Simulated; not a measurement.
# One crystal, many levels of theory: CaSnO3 (Megawite)

Aim: the gap of CaSnO3 (Megawite) at several levels of theory on one structure, with the time that each takes.

Calculated with an electronic-structure code; density functionals, hybrids and G0W0, plane waves, PAW.

## (1) Starting point

Symmetry: Pnma, No. 62, orthorhombic system. Conventional cell: a = 5.681 Å, b = 7.906 Å, c = 5.532 Å, α = 90.00°, β = 90.00°, γ = 90.00°. Nearest to Ca lie 8 O at 2.34 to 2.79 Å. Nearest to Sn lie 6 O at 2.06 Å. Nearest to O lie 2 Sn at 2.06 Å and 2 Ca at 2.34 to 2.41 Å. Nearest to O lie 2 Sn at 2.06 Å and 3 Ca at 2.36 to 2.79 Å. Farther neighbours and most contacts between anions are not listed.

The cell and positions come from the Crystallography Open Database and are kept as given unless a step says otherwise. The default PAW set here is soft_2. Its files were made with PBE.

## (2) LDA on the 4×4×4 mesh

Levels along a band path and on the mesh show where this functional puts the band edges.

This step: DFT, LDA, plane waves, PAW.

input.yaml reads:

```yaml
crystal:
  lattice:
    - [5.681, 0.0, 0.0]
    - [0.0, 7.906, 0.0]
    - [0.0, 0.0, 5.532]
  atoms:
    - { symbol: Ca, position: [0.0509, 0.25, 0.9869] }
    - { symbol: Ca, position: [0.9491, 0.75, 0.0131] }
    - { symbol: Ca, position: [0.4491, 0.75, 0.4869] }
    - { symbol: Ca, position: [0.5509, 0.25, 0.5131] }
    - { symbol: Sn, position: [0.5, 0.0, 0.0] }
    - { symbol: Sn, position: [0.5, 0.5, 0.0] }
    - { symbol: Sn, position: [0.0, 0.0, 0.5] }
    - { symbol: Sn, position: [0.0, 0.5, 0.5] }
    - { symbol: O, position: [0.4615, 0.25, 0.0994] }
    - { symbol: O, position: [0.5385, 0.75, 0.9006] }
    - { symbol: O, position: [0.0385, 0.75, 0.5994] }
    - { symbol: O, position: [0.9615, 0.25, 0.4006] }
    - { symbol: O, position: [0.2981, 0.0514, 0.6992] }
    - { symbol: O, position: [0.7019, 0.5514, 0.3008] }
    - { symbol: O, position: [0.2019, 0.9486, 0.1992] }
    - { symbol: O, position: [0.7981, 0.4486, 0.8008] }
    - { symbol: O, position: [0.7019, 0.9486, 0.3008] }
    - { symbol: O, position: [0.2981, 0.4486, 0.6992] }
    - { symbol: O, position: [0.7981, 0.0514, 0.8008] }
    - { symbol: O, position: [0.2019, 0.5514, 0.1992] }
kpoints:
  mp_grid: { grid: [4, 4, 4] }
  band_path:
    path:
      - [[0.0, 0.0, 0.0], [0.5, 0.0, 0.0], [0.5, 0.5, 0.0], [0.0, 0.5, 0.0], [0.0, 0.0, 0.0], [0.0, 0.0, 0.5], [0.5, 0.0, 0.5], [0.5, 0.5, 0.5], [0.0, 0.5, 0.5], [0.0, 0.0, 0.5]]
      - [[0.5, 0.0, 0.0], [0.5, 0.0, 0.5]]
      - [[0.0, 0.5, 0.0], [0.0, 0.5, 0.5]]
      - [[0.5, 0.5, 0.0], [0.5, 0.5, 0.5]]
    npoints: 10
hamiltonian:
  xc: lda
scf:
  occupations: { method: fermi_dirac, width: 0.02 }
  n_extra_bands: 10
output:
  eigenvalues: true
```

Launch:

```bash
> dft run input.yaml --threads 24 --pin off --max-ram 82944MiB --backend cuda --events-out ev --progress --plain --runs-dir out --devices 1 --max-vram 78GiB
```

Numbers of over 12 decimals in the logs are rounded to 6 here.

Log:

```text
scf.n_extra_bands = 10 over 84 filled bands (N_el = 168.0): the run solves 94 bands
GPUs: using 1 of 1 available (devices: 1).
Engine: dft, aarch64-unknown-linux-gnu
Pseudopotentials: kind: paw
Pseudopotential: Ca, paw, valence charge 10, recommended cutoff 420 eV (normal), Ca.paw
Pseudopotential: Sn, paw, valence charge 14, recommended cutoff 420 eV (normal), Sn.paw
Pseudopotential: O, paw, valence charge 6, recommended cutoff 420 eV (normal), O.paw
Functional definition: SPW92
  exchange = slater_x
  correlation = pw_c
device memory: the entry about to start is reckoned to put 6.5 GiB on a device that reports 169.9 GiB free (of which the cap on the GPU budget leaves the run 78.0 GiB)
GPU FFT provider: cuFFT
GPU libraries: cuBLAS 13.8.1, cuFFT 12.4.0, cuSOLVER 12.3.2
GPU matrix products: emulated (plane waves: as basis.precision tells), large ones in fixed point in workspaces of 1.00 GiB
Crystal: 20 atoms, lattice volume = 248.464 Å³
Basis set: ecut = 420 eV, 4871 PW (Γ)
Bands: 94, of which v1, the nominal top of the filled ones, is band 84 counted from 1 (83 counted from 0)
Symmetry: 8 space group operations
Space group: Pnma (ITA 62), of the structure as read, at distance tolerance 6.3e-5 Å
k-points: 27 of 64
Non-local potential: Ca, projectors of the file, l = 0: 3, l = 1: 2, l = 2: 2
Non-local potential: Sn, projectors of the file, l = 0: 2, l = 1: 2, l = 2: 2, l = 3: 2
Non-local potential: O, projectors of the file, l = 0: 2, l = 1: 2, l = 2: 1
PAW form: soft (Blöchl's): semilocal exchange-correlation on the pseudo side does not see the compensation charge
PAW frozen core: Ca, regenerated for the run's functional, and the local potential with it (the file was generated under x = pbe(κ = 0.804, μ = 0.219515), c = pbe(β = 0.066725))
PAW frozen core: Sn, regenerated for the run's functional, and the local potential with it (the file was generated under x = pbe(κ = 0.804, μ = 0.219515), c = pbe(β = 0.066725))
PAW frozen core: O, regenerated for the run's functional, and the local potential with it (the file was generated under x = pbe(κ = 0.804, μ = 0.219515), c = pbe(β = 0.066725))
PAW one-centre angular grid: Ca, 110 points (default); XC on 64 Gauss nodes
PAW one-centre angular grid: Sn, 590 points (default); XC on 64 Gauss nodes
PAW one-centre angular grid: O, 110 points (default); XC on 64 Gauss nodes
Initial density: superposition of atomic densities (neutral atoms: chi_scale 0, normalization atom), corrected by the library's trained network
Initial wavefunctions: pseudopotential atomic-orbital guess
GPU buffer pool allocated for 86400 grid points (all kernels)
GPU transforms: local potential and band sums: pruned to the plane-wave sphere, on 40×54×40
Functional: x = slater, c = lda
SCF iter   1: F=—  HF=-37288.928347 eV  |F-HF|=—  |Δ(HF+E_count)|=         —  Δρ=1.81e-2  dr2=7.05e-1  ethr=1.77e-3  ⟨swp⟩=11.2  Hψ=13628  notcnv=0
preconditioner: auto → Resta (q_TF=auto, 2.556 Å⁻¹)  ε∞=4.0  [insulator: Δε(μ)=2.417 eV  Ē_g=17.132 eV  σ=0.020 eV  W_gap=1.00  n_scr=66 (ndim 8)  ℏωp=29.8 eV  f_vac=0.004  D(μ)=0.00/eV (n_scr^D=0)  ε∞_Penn≈4.0]
SCF iter   2: F=—  HF=-37288.740434 eV  |F-HF|=—  |Δ(HF+E_count)|=   1.88e-1  Δρ=5.07e-3  dr2=2.39e-2  ethr=4.19e-4  ⟨swp⟩=2.9  Hψ=4281  notcnv=0  defer=162
SCF iter   3: F=—  HF=-37288.733168 eV  |F-HF|=—  |Δ(HF+E_count)|=   7.27e-3  Δρ=2.24e-3  dr2=6.20e-3  ethr=1.42e-5  ⟨swp⟩=2.0  Hψ=4488  notcnv=0  defer=162
SCF iter   4: F=—  HF=-37288.731582 eV  |F-HF|=—  |Δ(HF+E_count)|=   1.59e-3  Δρ=3.49e-4  dr2=2.72e-4  ethr=3.69e-6  ⟨swp⟩=2.7  Hψ=4444  notcnv=0  defer=162
SCF iter   5: F=—  HF=-37288.730543 eV  |F-HF|=—  |Δ(HF+E_count)|=   1.04e-3  Δρ=8.69e-5  dr2=1.38e-5  ethr=1.62e-7  ⟨swp⟩=2.0  Hψ=3411  notcnv=0  defer=162
SCF iter   6: F=—  HF=-37288.730972 eV  |F-HF|=—  |Δ(HF+E_count)|=   4.29e-4  Δρ=7.82e-5  dr2=1.27e-5  ethr=8.19e-9  ⟨swp⟩=2.1  Hψ=3833  notcnv=0  defer=162
SCF iter   7: F=—  HF=-37288.730969 eV  |F-HF|=—  |Δ(HF+E_count)|=   2.63e-6  Δρ=1.16e-5  dr2=3.01e-7  ethr=7.57e-9  ⟨swp⟩=2.0  Hψ=3480  notcnv=0  defer=162
SCF iter   8: F=-37288.730969 eV  HF=-37288.730969 eV  |F-HF|=2.22e-8  |Δ(HF+E_count)|=   4.52e-8  Δρ=3.60e-6  dr2=2.85e-8  ethr=5.95e-11  ⟨swp⟩=10.5  Hψ=9268  notcnv=0
SCF 1 converged in 8 iterations: F = -37288.730969 eV  dr2 = 2.85e-8
[...]
device memory: the entry about to start is reckoned to put 26.0 GiB on a device that reports 169.2 GiB free (of which the cap on the GPU budget leaves the run 78.0 GiB)
NSCF: frozen V_eff on 124 k-points, pencils in batches of 32, up to order 416
SCF converged after 8 iterations
Free energy (F): -37288.730969 eV
Harris-Foulkes:  -37288.730969 eV  (|F-HF|=2.22e-8)
Internal energy: -37288.730969 eV  (E = F + TS)
E sigma→0 (E₀):  -37288.730969 eV
Fermi energy:    9.611868 eV
--- Per-component energies (eV) ---
  E_band       = -635.277145
  E_kinetic    = 3973.303816
  E_local      = -9205.445265  (includes V_loc(G=0)·N_el)
  E_nonlocal   = 767.375139
  E_hartree    = 4109.362596
  E_xc         = -2922.931330
  E_vxc        = -2192.276355  (∫ρ·V_xc dr)
  E_paw        = -21056.323540  (= ΣΔE_a)
  E_vpaw       = -2196.984613  (= ΣTr[D̂ρ^β])
  E_aug_tail   = 0.030014  (compensation charges beyond the density's cutoff)
  E_ewald      = -12958.097713
  E_core_change = 3.995314  (= ΣΔE_core)
  E_smearing   = -0.000000  (= −TS)
  E_closure    = -0.000000  (closes the sum)
  Σ components = -37288.730969   (vs F -37288.730969, Δ=0.00e0)
--- Band table (eV; the first three rows and the last of 27) ---
  k-point 0: bands = [... 80 lower, 8.0694, 8.0961, 8.1213, 8.2269, 10.8638, 13.4161, 14.5897, 14.6080, ... 6 higher]
  k-point 1: bands = [... 80 lower, 8.0815, 8.0939, 8.1715, 8.2119, 11.4547, 13.6388, 14.0716, 14.7068, ... 6 higher]
  k-point 2: bands = [... 80 lower, 8.0121, 8.0121, 8.2068, 8.2068, 12.7130, 12.7130, 14.4080, 14.4080, ... 6 higher]
  k-point 26: bands = [... 80 lower, 8.1634, 8.1634, 8.1634, 8.1634, 14.1222, 14.1222, 14.1222, 14.1222, ... 6 higher]
```

Wall time 3.2 s (1 × NVIDIA GB200 (shared by 2 runs) with 24 threads of Arm Neoverse V2, shared host); peak memory 1.2 GiB.

The column dr2 measures how far the density is from self-consistency, as an energy; F and HF (Harris–Foulkes) agree once it is small.

This step gave:

- filled bands: 84
- gap: 2.525 eV
- valence top at: U
- conduction bottom at: Γ
- least direct gap: 2.637 eV

Over mesh and path the gap is 2.525 eV, from k = (0.500, 0.000, 0.500) to k = Γ. The least direct gap found is 2.637 eV, at k = Γ.

## (3) LDA+SOC on the 4×4×4 mesh

This run has two-component orbitals with spin-orbit coupling.

This step: DFT, LDA with spin-orbit coupling, plane waves, PAW.

input.yaml, the sections that differ from step 2:

```yaml
kpoints:
  mp_grid: { grid: [4, 4, 4] }
  band_path:
    path:
      - [0.0, 0.0, 0.0]
      - [0.5, 0.0, 0.0]
      - [0.5, 0.5, 0.0]
      - [0.0, 0.5, 0.0]
      - [0.0, 0.0, 0.5]
      - [0.5, 0.0, 0.5]
      - [0.5, 0.5, 0.5]
      - [0.0, 0.5, 0.5]
    npoints: 1
scf:
  occupations: { method: fixed }
  n_extra_bands: 20
magnetization:
  noncollinear: true
  spin_orbit: true
# crystal, hamiltonian, output: as in step 2
```

Log:

```text
[...]
GPUs: using 1 of 1 available (devices: 1).
[...]
non-collinear run that drives no moment, with spin-orbit: no starting moment large enough to seed its density (crystal.atoms[].spin), no starting occupations that ask for one, no magnetisation constraint and no magnetic field, so the semilocal B_xc is pinned to zero
concurrent solve slots: 14 of 24 are kept, ahead of what memory takes: no pass of the eigensolver takes more rounds on 14
[...]
Crystal: 20 atoms, lattice volume = 248.464 Å³
Basis set: ecut = 420 eV, 4871 PW (Γ)
Bands: 188, of which v1, the nominal top of the filled ones, is band 168 counted from 1 (167 counted from 0)
Symmetry: 8 space group operations + 8 with time reversal
[...]
k-points: 27 of 64
Projection manifold: j_resolved (fully-relativistic pseudo-atomic orbitals)
[...]
SCF iter   1: F=—  HF=-37303.388072 eV  |F-HF|=—  |Δ(HF+E_count)|=         —  Δρ=7.32e-2  dr2=1.63e1  dr2_m=0.00e0 (ungated)  ethr=3.10e-3  |M|=0.00e0 ∫|m|=0.00e0 μB  |m|>n=0.0e0 m-floor=0.0e0 τ_xc=0.0e0  β_m=0.30  ⟨swp⟩=10.0  Hψ=12244  notcnv=0  defer=402
[...]
spin=Noncollinear: Resta preconditioning applied to the charge; magnetization (m_x, m_y, m_z) channels mix plain (no charge-response kernel on spin).
SCF iter   2: F=—  HF=-37300.033743 eV  |F-HF|=—  |Δ(HF+E_count)|=    3.35e0  Δρ=4.93e-2  dr2=7.52e0  dr2_m=0.00e0 (ungated)  ethr=3.10e-3  |M|=0.00e0 ∫|m|=0.00e0 μB  |m|>n=0.0e0 m-floor=0.0e0 τ_xc=0.0e0  β_m=0.59  ⟨swp⟩=6.0  Hψ=5787  notcnv=0  defer=402
[...]
SCF iter   4: F=—  HF=-37297.051788 eV  |F-HF|=—  |Δ(HF+E_count)|=   1.78e-1  Δρ=4.73e-3  dr2=5.37e-2  dr2_m=0.00e0 (ungated)  ethr=3.61e-4  |M|=0.00e0 ∫|m|=0.00e0 μB  |m|>n=0.0e0 m-floor=0.0e0 τ_xc=0.0e0  β_m=0.72  ⟨swp⟩=3.6  Hψ=3582  notcnv=0  defer=422
[...]
SCF 1 converged in 10 iterations: F = -37297.038676 eV  dr2 = 1.47e-8
[...]
SCF converged after 10 iterations
[...]
```

Wall time 3.5 s (1 × NVIDIA GB200 (shared by 2 runs) with 24 threads); peak memory 1.5 GiB; 26 s of CPU time.

This step gave:

| Item | Value |
| --- | --- |
| gap | 2.529 eV |
| valence top at | U |
| conduction bottom at | Γ |
| least direct gap | 2.640 eV |

Over mesh and listed points the gap is 2.529 eV, from k = (0.500, 0.000, 0.500) to k = Γ. The least direct gap found is 2.640 eV, at k = Γ. LDA+SOC against LDA: 2.529 − 2.525 = +0.004 eV, with the same mesh, set of files (read in its fully relativistic form for the spin-orbit run) and cutoff, and both edges at the same k points. The spin-orbit run sees mesh and listed points alone, so its gap is an upper bound: the coupling can move an edge off these points, and the change over the zone, its sign included where it is small, is not known.

## (4) HSE06 on the 4×2×4 mesh

HSE06 mixes in a quarter of exact exchange at short range.

This step: DFT, HSE06, plane waves, PAW.

input.yaml, as its differences from that of step 3:

```diff
@@ -27,3 +27,3 @@
 kpoints:
-  mp_grid: { grid: [4, 4, 4] }
+  mp_grid: { grid: [4, 2, 4] }
   band_path:
@@ -40,9 +40,6 @@
 hamiltonian:
-  xc: lda
+  xc: hse06
 scf:
   occupations: { method: fixed }
-  n_extra_bands: 20
-magnetization:
-  noncollinear: true
-  spin_orbit: true
+  n_extra_bands: 10
 output:
```

Log:

```text
[...]
GPUs: using 1 of 1 available (devices: 1).
[...]
davidson cushion auto → on  (no smearing: the cushion is to keep the highest requested band from converging to the state above it; pin scf.eigensolver.cushion to override)
[...]
Crystal: 20 atoms, lattice volume = 248.464 Å³
Basis set: ecut = 420 eV, 4871 PW (Γ)
Bands: 94, of which v1, the nominal top of the filled ones, is band 84 counted from 1 (83 counted from 0)
[...]
hybrid outer 1: dexx = +1.000e-1 eV, tail = 4.19e-4 eV
[...]
SCF 3 converged in 4 iterations: F = -38206.051409 eV  dr2 = 5.81e-8
hybrid outer 2: dexx = +7.533e-6 eV, tail = 3.22e-7 eV, Δε = 2.81e-3 eV (about 1.07e-4 eV left of the loop's levels)
[...]
Free energy (F): -38206.051407 eV
Frozen-core exchange: fock
[...]
Internal energy: -38206.051407 eV  (E = F + TS)
E sigma→0 (E₀):  -38206.051407 eV
Fermi energy:    7.547860 eV
[...]
--- Band table (eV; the first three rows and the last of 18) ---
[...]
```

Wall time 17 s (1 × NVIDIA GB200 (shared by 2 runs) with 24 threads); peak memory 2.4 GiB.

This step gave:

```yaml
gap: 4.162 eV
valence_top_at: U
conduction_bottom_at: Γ
least_direct_gap: 4.250 eV
exact_exchange_fraction: 0.25
```

Over mesh and listed points the gap is 4.162 eV, from k = (0.500, 0.000, 0.500) to k = Γ. The least direct gap found is 4.250 eV, at k = Γ. HSE06 against LDA: 4.162 − 2.525 = +1.637 eV. The runs also differ in mesh (4×4×4 and 4×2×4), so how much of this comes from the functional alone is not known.

## (5) PBE0 on the 4×2×4 mesh

PBE0 mixes in a quarter of exact exchange at all distances.

This step: DFT, PBE0, plane waves, PAW.

input.yaml, as its differences from that of step 4:

```diff
@@ -40,3 +40,3 @@
 hamiltonian:
-  xc: hse06
+  xc: pbe0
 scf:
```

Log:

```text
[...]
GPUs: using 1 of 1 available (devices: 1).
[...]
Crystal: 20 atoms, lattice volume = 248.464 Å³
Basis set: ecut = 420 eV, 4871 PW (Γ)
Bands: 94, of which v1, the nominal top of the filled ones, is band 84 counted from 1 (83 counted from 0)
Symmetry: 8 space group operations
[...]
k-points: 18 of 32
[...]
hybrid outer 1: dexx = +1.300e-1 eV, tail = 4.82e-4 eV
[...]
SCF 3 converged in 5 iterations: F = -38205.171039 eV  dr2 = 8.02e-8
[...]
Free energy (F): -38205.171038 eV
Frozen-core exchange: fock
[...]
Internal energy: -38205.171038 eV  (E = F + TS)
E sigma→0 (E₀):  -38205.171038 eV
Fermi energy:    7.147692 eV
[...]
--- Band table (eV; the first three rows and the last of 18) ---
[...]
```

Elapsed: 17 s, on 1 × NVIDIA GB200 (shared by 2 runs) with 24 threads; peak memory 2.3 GiB; 3.2 min of CPU time.

Numbers from this step:

```yaml
gap: 4.891 eV
valence_top_at: U
conduction_bottom_at: Γ
least_direct_gap: 4.976 eV
exact_exchange_fraction: 0.25
```

Over mesh and listed points the gap is 4.891 eV, from k = (0.500, 0.000, 0.500) to k = Γ. The least direct gap found is 4.976 eV, at k = Γ. PBE0 against HSE06: 4.891 − 4.162 = +0.729 eV, with the same mesh, files and cutoff, and both edges at the same k points.

## (6) G0W0@LDA, 2×2×2 mesh, 934 empty bands, screening to 140 eV

G0W0 replaces the xc potential by a self-energy built once from the orbitals of the start. Levels are corrected in the window of bands that the input names, at points of the mesh.

This step: G0W0 on LDA, plane waves, PAW.

input.yaml, as its differences from that of step 5:

```diff
@@ -27,20 +27,12 @@
 kpoints:
-  mp_grid: { grid: [4, 2, 4] }
-  band_path:
-    path:
-      - [0.0, 0.0, 0.0]
-      - [0.5, 0.0, 0.0]
-      - [0.5, 0.5, 0.0]
-      - [0.0, 0.5, 0.0]
-      - [0.0, 0.0, 0.5]
-      - [0.5, 0.0, 0.5]
-      - [0.5, 0.5, 0.5]
-      - [0.0, 0.5, 0.5]
-    npoints: 1
+  mp_grid: { grid: [2, 2, 2] }
 hamiltonian:
-  xc: pbe0
+  xc: lda
 scf:
   occupations: { method: fixed }
-  n_extra_bands: 10
-output:
-  eigenvalues: true
+gw:
+  n_empty_bands: 934
+  ecut_chi: 140.0
+  qp_bands: [v4, c4]
+  qp_kpoints: band_edges
+  screening: { model: contour_deformation }
```

Log:

```text
GPUs: using 1 of 1 available (devices: 1).
[...]
Crystal: 20 atoms, lattice volume = 248.464 Å³
Basis set: ecut = 420 eV, 4871 PW (Γ)
Bands: 104, of which v1, the nominal top of the filled ones, is band 84 counted from 1 (83 counted from 0)
Symmetry: 8 space group operations
[...]
k-points: 8
[...]
1    86     12.7145   -14.6396    -3.9937   -19.8827  0.7990    13.9820    13.9639  root
     1    87     14.4087   -13.9277    -4.6659   -19.9859  0.7888    15.8401    15.8011  root
[...]
7    85     14.1247   -14.7307    -4.4647   -20.6067  0.7859    15.5629    15.5360  root
     7    86     14.1247   -14.7307    -4.4647   -20.6067  0.7859    15.5629    15.5360  root
     7    87     14.1247   -14.7307    -4.4647   -20.6067  0.7859    15.5629    15.5360  root
     7    88     14.1247   -14.7307    -4.4647   -20.6067  0.7859    15.5629    15.5360  root
[key lines of the parts left out:]
SCF converged after 8 iterations
```

Run time: 11 s. Hardware: 1 × NVIDIA GB200 (shared by 2 runs) with 24 threads; peak memory 2.9 GiB.

Numbers from this step:

```
bands summed                                    : 1018
RPA ε∞ on this mesh (eigenvalues)               : 4.365, 4.366, 4.555
plane waves in the screening matrix             : 943
G0W0 gap over the corrected points              : 4.135 eV
k of the valence top                            : -0.5, 0, -0.5
k of the conduction bottom                      : 0, 0, 0
starting gap on the mesh                        : 2.523 eV
Z at the valence top                            : 0.7477
Z at the conduction bottom                      : 0.7998
least direct G0W0 gap over the corrected points : 4.228 eV
```

Over all 8 irreducible mesh points the G0W0 gap is 4.135 eV, from k = (-0.500, 0.000, -0.500) to k = Γ. The LDA gap of this run on the mesh is 2.523 eV. The two states that bound the G0W0 gap lie that far apart at the start, so the correction of the gap is 4.135 − 2.523 = +1.612 eV.

(Part 1 of 2 ends here.)

[Paths, hosts, dates, memory and timing lines, banners, echoed tables and standing remarks are left out of the program output.]

[Logs are printed without paths, hosts, clocks, repeated set-up lines and the standing remarks that a program may print on its own settings, such as how far it seeks lower states.]

[Runs of the session that timed out or met a known fault of the program may be left out.]

[Cells called generated may have been cut or substituted from an entry of the Crystallography Open Database or the Materials Project.]

[Hosts, paths, dates, database ids (printed as entryN), source tags and the programs' standing remarks are cut or masked in the printed files.]

[Where an RPA ε∞ is given, it is that of the G0W0 mesh and is not shown converged in it. Names of k-points follow the symmetry that the program found, which can be lower than the space group named. Band edges on a path are those of the sampled points; other points can move an edge, and change direct to indirect where valleys lie close.]

[Hybrid gaps are those of their k-mesh and are not shown converged in it.]
